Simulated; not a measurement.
# Charge state +1 of H_O in MgO (Fm-3m), part 2 of 2

How does the lattice of MgO (Fm-3m) respond to H_O at charge +1, and which states lie at the filling edge? The model is a cell of 54 host atoms with 1 O taken out and 1 H put in.

Plane-wave PAW DFT, r2SCAN; relaxation and single points of a defect supercell at fixed charge in a uniform background.

So far: The structure; Relaxing the atoms, r2SCAN.

## 3. Single point on the relaxed structure

Level of this step: plane-wave PAW DFT, r2SCAN; single point of a charged defect supercell on the structure relaxed with r2SCAN.

Defect states can disperse in a cell of this size, so the energy is taken again at a 2×2×2 shifted mesh, on the relaxed structure. This run also reports how far each state near the gap is spread.

The sampling is now a 2×2×2 shifted mesh.

File qp1.point/input.yaml:

```yaml
crystal:
  checkpoint: "../qp1.relax.run"
  host: checkpoint
total_charge: 1
basis:
  ecutwfc: 500
  xc_grid: 2
hamiltonian:
  xc: r2scan
kpoints:
  mp_grid: { grid: [2, 2, 2], shift: [0.5, 0.5, 0.5] }
scf:
  occupations: { method: fermi_dirac, width: 0.01 }
  max_iter: 60
output:
  forces: true
  eigenvalues: true
  charged_corrections:
    epsilon: 3.23
    static_epsilon: 10.09
    defect_position: [0.5, 0.5, 0.5]
  eigenstates: { localisation: true }
  populations: true
  band_densities: [{ bands: [v1, v1] }, { bands: [c1, c1] }]
  write_density: true
  write_potential: true
  volumetric_format: npy
  elf: true
checkpoint:
  read: "../qp1.relax.run"
  write: "../qp1.point.run"
  compress: false
  write_wavefunctions: false
  write_every: 100000
```

On the command line:

```console
$ dft run input.yaml --threads 4 --pin off --max-ram 7536MiB --backend cpu --events-out ev --progress --plain --runs-dir out
```

Numbers of over 12 decimals in the logs are rounded to 6 here.

Log:

```text
[...]
crystal.checkpoint: the structure is that of <dir>, a `relax` run, at its step 4: its result, under r2scan at a charge of 1 e; 54 atoms read, 0 with a starting moment; crystal.structure_sha256 for this input is
[...]
Crystal: 54 atoms, lattice volume = 501.666 Å³
Basis set: ecut = 500 eV, 12675 PW (Γ), exchange–correlation on 144×144×144 points (8 copies of the dense FFT grid, shifted against one another)
Bands: 267, of which v1, the nominal top of the filled ones, is band 213 counted from 1 (212 counted from 0)
Symmetry: 1 space group operations
[...]
k-points: 4 of 8 (time reversal used)
[...]
SCF iter   6: F=-66910.273730 eV  HF=-66910.273730 eV  |F-HF|=1.47e-8  |Δ(HF+E_count)|=   1.58e-7  Δρ=5.10e-6  dr2=9.82e-8  dr2_τ=8.76e-9  ethr=2.35e-11  ⟨swp⟩=9.2  Hψ=7206  notcnv=0
SCF 1 converged in 6 iterations: F = -66910.273730 eV  dr2 = 9.82e-8
[...]
SCF converged after 6 iterations
Free energy (F): -66910.273730 eV
[...]
Internal energy: -66910.273730 eV  (E = F + TS)
E sigma→0 (E₀):  -66910.273730 eV
Fermi energy:    10.741219 eV
[...]
--- Forces (eV/Å), atoms counted from 1 ---
  atom   1  Mg    -0.00149940    -0.00008179    -0.00040191
  atom   2  O      0.00081242     0.00066484     0.00022624
  [... 19 atoms left out ...]
  atom  22  O      0.00249107    -0.00181697     0.00201711
  [... 3 atoms left out ...]
  atom  26  O      0.00222167     0.00236216    -0.00114724
  [... 1 atom left out ...]
  atom  28  H     -0.00024230     0.00013267     0.00005808
  atom  29  Mg     0.01515140     0.01655588     0.00943208
  [... 3 atoms left out ...]
  atom  33  Mg     0.01491210     0.00831860     0.01648498
  [... 1 atom left out ...]
  atom  35  Mg    -0.00837696    -0.01505059    -0.01587501
  [... 8 atoms left out ...]
  atom  44  O      0.01056423    -0.00022584    -0.01019544
  atom  45  Mg     0.00860760     0.01576540     0.01618929
  [... 1 atom left out ...]
  atom  47  Mg    -0.01600293    -0.00953216    -0.01694086
  [... 3 atoms left out ...]
  atom  51  Mg    -0.01620491    -0.01634470    -0.00770024
  [... 3 atoms left out ...]
  max |Σ_I F_I| component: 1.83e-2 eV/Å
--- Charged-cell corrections in eV (Makov–Payne, q = +1.000 e, ε = 3.230 of the electrons, 10.090 with the ions) ---
[...]
E_corr1          = +0.810253  (monopole, q²α_M/2εL)
  F Makov-Payne    = n/a  (the rows are of the electrons' constant alone; dft place-levels tells what screens the charge)
[...]
--- Band table (eV) ---
[...]
[... further k-points left out ...]
--- Löwdin populations: 54 sites ---
  site symbol       q [e]
     0     Mg      8.4301
     1      O      7.4147
  [... 19 atoms left out ...]
    21      O      7.4126
  [... 3 atoms left out ...]
    25      O      7.4126
  [... 1 atom left out ...]
    27      H      1.6755
    28     Mg      8.4454
  [... 3 atoms left out ...]
    32     Mg      8.4455
  [... 1 atom left out ...]
    34     Mg      8.4455
  [... 8 atoms left out ...]
    43      O      7.4124
    44     Mg      8.4454
  [... 1 atom left out ...]
    46     Mg      8.4454
  [... 3 atoms left out ...]
    50     Mg      8.4455
  [... 3 atoms left out ...]
  spilling = 0.008682 (of n_electrons = 426.000000)
--- Band densities, each state counted as filled ---
  window                                       electrons  max residual (eV)  cut levels
  bands: [v1, v1]                               2.000000             3.5e-9           1
  bands: [c1, c1]                               2.000000             1.2e-4           0
```

The job ended after 68 s (4 threads of Arm Neoverse V1, shared host; peak memory 3.4 GiB; 4.3 min of CPU time).

In the SCF lines HF is the Harris–Foulkes energy and dr2 the Hartree energy of the density residual, in eV; the loop may stop once dr2 is under the threshold and the program's other checks hold. Hψ counts applications of the Hamiltonian.

Under r2SCAN at a 2×2×2 shifted mesh the largest force component on this structure is 0.02 eV/Å.

States next to the filling edge at the first k-point, on the run's own zero (eigenstates.tsv). The participation number counts the atoms that a state is spread over, of 54; bands count from 0.

| spin | band | energy (eV) | occupation | participation | largest share on | share |
| --- | --- | --- | --- | --- | --- | --- |
| both | 207 | 7.147 | 2.00 | 22.0 | O54 | 0.08 |
| both | 208 | 7.272 | 2.00 | 31.0 | O54 | 0.05 |
| both | 209 | 7.303 | 2.00 | 27.1 | O2 | 0.06 |
| both | 210 | 7.303 | 2.00 | 27.1 | O54 | 0.06 |
| both | 211 | 7.582 | 2.00 | 27.2 | O52 | 0.05 |
| both | 212 | 7.582 | 2.00 | 27.2 | O20 | 0.05 |
| both | 213 | 13.893 | 0.00 | 50.5 | H28 | 0.05 |
| both | 214 | 14.919 | 0.00 | 16.2 | H28 | 0.20 |
| both | 215 | 15.077 | 0.00 | 9.3 | H28 | 0.27 |
| both | 216 | 15.078 | 0.00 | 9.3 | H28 | 0.27 |
| both | 217 | 16.120 | 0.00 | 49.0 | H28 | 0.06 |

Under r2SCAN at the first k-point of a 2×2×2 shifted mesh, the highest filled state is spread over 27 of 54 atoms, and the lowest empty one, 6.31 eV above it, is spread over 51 of 54 atoms.

Löwdin populations of the atoms near the centre, and their excess over far atoms of the same element, which can also hold differences between inequivalent host sites (the log counts sites from 0):

| atom | distance from the centre (Å) | electrons | excess |
| --- | --- | --- | --- |
| H28 | 0.00 | 1.675 | - |
| Mg45 | 2.20 | 8.445 | 0.009 |
| Mg33 | 2.20 | 8.445 | 0.009 |
| Mg29 | 2.20 | 8.445 | 0.009 |
| Mg51 | 2.20 | 8.445 | 0.009 |
| Mg47 | 2.20 | 8.445 | 0.009 |
| Mg35 | 2.20 | 8.445 | 0.009 |
| O26 | 2.94 | 7.413 | -0.005 |

Smooth density of the highest filled band in the ac plane at fractional y = 0.500, through the centre, with atoms of O and H within 0.45 Å of it.

Ten steps, logarithmic in the rise over the least value, from '_' (0.000 Å⁻³) to '@' (0.067 Å⁻³), each cell a mean:
```
__..::::..________......__________..----::..______
..::======::______::====::________::==**++--..____
..--++####++::____::++##**--..____::++%%%%##==..__
__::++%%@@##==..__..++%%%%##++::__..==##@@@@##--..
__..--**%%%%**--____::++**%%##==..__::==##@@%%++::
..__..--****++--..____..::++**==::____::==####++--
..____..::------..________::----..______..--====::
__________........__________....____________..::..
__..::::..________________________..::::::________
__::==++==..______________________..==++++--______
__::++%%##--..____________________..--**%%**::____
____--##%%++::______________________::++%%##==..__
____..==%%%%++::______________________::**%%**--__
______::++##++--..____________________..==****==..
________::==--::..______________________..--==--..
____..____......__________________....______....__
..::--::..________..::..________..::::::::..______
::==++**==::____..::====--..______::==++++--..____
..==##%%%%==::____::++##**==::____::==##%%##==..__
__--**@@@@%%==::__..==##%%%%++::__..--**@@@@**--..
__..--**@@@@**--..__::==**%%##==..__::==##%%##==..
____..--**##**==..____..::++++==::____::==****==::
______..::====--..________..--::..______..::--::..
__________..::..____________________....____....__
```
Columns run along a (8.9 Å), rows up along c (8.9 Å). Atoms in or near the plane, at fractional coordinates: O at (0.17, 0.17), O at (0.17, 0.50), O at (0.17, 0.83), O at (0.50, 0.17), H at (0.50, 0.50), O at (0.50, 0.83), O at (0.83, 0.17), O at (0.83, 0.50), O at (0.83, 0.83).

Smooth density of the lowest empty band in the ac plane at fractional y = 0.500, through the centre, with atoms of O and H within 0.45 Å of it.

Values in units of 1e-2 Å⁻³, 13 rows by 16 columns, each cell a mean:
```
0.9 0.5 0.2 0.2 0.3 0.2 0.1 0.2 0.3 0.4 0.3 0.1 0.1 0.2 0.5 0.9
0.4 0.3 1.7 1.3 0.2 0.2 0.2 1.9 1.4 0.3 0.3 0.1 0.7 1.9 0.4 0.4
0.3 0.2 2.5 3.8 0.3 0.5 0.4 1.4 2.4 0.5 0.2 0.2 0.3 1.6 0.9 0.1
0.2 0.2 0.2 0.3 0.5 1.7 1.9 0.9 0.3 0.1 0.1 0.2 0.2 0.1 0.1 0.1
0.2 0.1 0.2 0.6 1.6 3.1 3.5 2.4 1.2 0.6 0.3 0.1 0.1 0.2 0.3 0.3
0.3 0.3 1.6 0.6 1.0 2.6 3.1 2.4 1.3 1.0 0.7 0.1 0.6 1.0 0.3 0.5
0.4 0.3 2.5 2.3 0.2 1.1 1.5 1.4 1.7 1.9 1.8 0.7 0.9 3.6 0.9 0.3
0.4 0.4 0.3 0.4 0.1 0.4 0.8 1.1 2.1 3.3 3.3 2.0 0.6 0.6 0.4 0.1
0.3 0.3 0.3 0.2 0.2 0.2 0.3 0.7 1.6 2.9 3.1 1.9 0.8 0.3 0.2 0.2
0.1 0.1 0.3 0.2 0.2 0.2 0.1 0.4 0.4 1.0 1.4 0.6 0.6 0.6 0.2 0.3
0.2 0.4 2.3 1.1 0.1 0.2 0.2 1.9 3.3 0.5 0.4 0.2 2.2 4.7 0.7 0.2
0.6 0.3 0.7 0.9 0.1 0.3 0.4 0.4 1.0 0.4 0.1 0.2 0.2 0.9 0.4 0.4
1.1 0.8 0.3 0.2 0.1 0.3 0.4 0.4 0.3 0.2 0.2 0.2 0.3 0.3 0.5 0.9
```
Columns run along a (8.9 Å), rows up along c (8.9 Å). Atoms in or near the plane, at fractional coordinates: O at (0.17, 0.17), O at (0.17, 0.50), O at (0.17, 0.83), O at (0.50, 0.17), H at (0.50, 0.50), O at (0.50, 0.83), O at (0.83, 0.17), O at (0.83, 0.50), O at (0.83, 0.83).

Electrostatic potential energy in the ac plane at fractional y = 0.500, through the centre, with atoms of O and H within 0.45 Å of it. With pseudopotentials it is smooth inside the atoms' cores, unlike the true potential.

Ten even steps from '0' (-35 eV) to '9' (11 eV), each cell a mean:
```
9999999999999999999999999
9998999999988999999889999
9962379999732699999414899
9961028999820169999400499
9994006999951049999820289
9999647999996469999985589
9999999999999999999999999
9999999999999999999999999
9999999999999999999999999
9997899999999999999889999
9962279999987999998314899
9971028999971499999300499
9994016999995499999720289
9999647999999999999985599
9999999999999999999999999
9999999999999999999999999
9999999999999999999999999
9987999999978999999779999
9952279999721599998314899
9961028999820069999400499
9994016999961049999820289
9999647999997569999985699
9999999999999999999999999
9999999999999999999999999
```
Columns run along a (8.9 Å; values clipped at the 3rd and 97th percentile), rows up along c (8.9 Å). Atoms in or near the plane, at fractional coordinates: O at (0.17, 0.17), O at (0.17, 0.50), O at (0.17, 0.83), O at (0.50, 0.17), H at (0.50, 0.50), O at (0.50, 0.83), O at (0.83, 0.17), O at (0.83, 0.50), O at (0.83, 0.83).

From the caveats of place-levels on the r2SCAN run of this state at a 2×2×2 shifted mesh, each cut to its opening words:

- charge +1: it parts from the run at its places by a charge that spreads by about 1.9 Å along one vector (1.3 Å or more is wide), by its potential at epsilon 3.23, taken [...]
- charge +1: its alignment with the host at atomic sites is doubtful: the cell is too small to show whether the defect's potential has decayed: take a larger one

## 4. Outcome

```yaml
charge: +1
total_moment: none, the run has no spin polarisation
energy_gained_in_the_first_finished_relaxation_of_this_state_as_set_up: 1.55 eV, from the randomly displaced start
largest_displacement_from_the_ideal_sites: 0.10 Å
neighbours_of_h28: Mg 2.20, Mg 2.20, Mg 2.20, Mg 2.20, Mg 2.20, Mg 2.20 Å
move_of_h28_off_its_site: 0.00 Å
highest_filled_state_at_the_first_k_point: spread over 27 of 54 atoms
lowest_empty_state_at_the_first_k_point: 6.31 eV above it, spread over 51 of 54 atoms
```

What this shows: At charge +1 the cell relaxes by 1.55 eV from its start (a figure that depends in part on that start) in its first finished relaxation; after the last one (r2SCAN) atoms stand up to 0.10 Å from the ideal sites; at the first k-point the highest filled state is spread over 27 of 54 atoms and the lowest empty one lies 6.31 eV above it. place-levels (r2SCAN) holds charge +1 at 0 μB, and puts (+2/+1) at 0.00 eV (with band filling) and (+1/0) at 5.87 eV above the valence top, with a gap of 5.68 eV. The energy fell by 1.545 eV from the randomly displaced start; against the sites as typed, Mg47 ends farthest off, by 0.10 Å, once the mean shift is taken out. Against a neutral run at the same places, place-levels reads the difference in charge as wide (1.92 Å where it is widest against the cell, wide from 1.26 Å); the carrier so read can be that of either run. Keep in mind: the images are only 8.9 Å apart; r2SCAN makes the gap too small and tends to spread out bound carriers.

[Logs are printed without paths, hosts, clocks, repeated set-up lines and the standing remarks that a program may print on its own settings, such as how far it seeks lower states.]

[Hosts, paths, dates, database ids (printed as entryN), source tags and the programs' standing remarks are cut or masked in the printed files.]

[A defect's name tells the site on which it was built; relaxed atoms can leave that site.]

[For some hosts the program warned that the k-mesh of the response run may be too coarse for force constants and the static dielectric constant; such warnings are not shown here.]
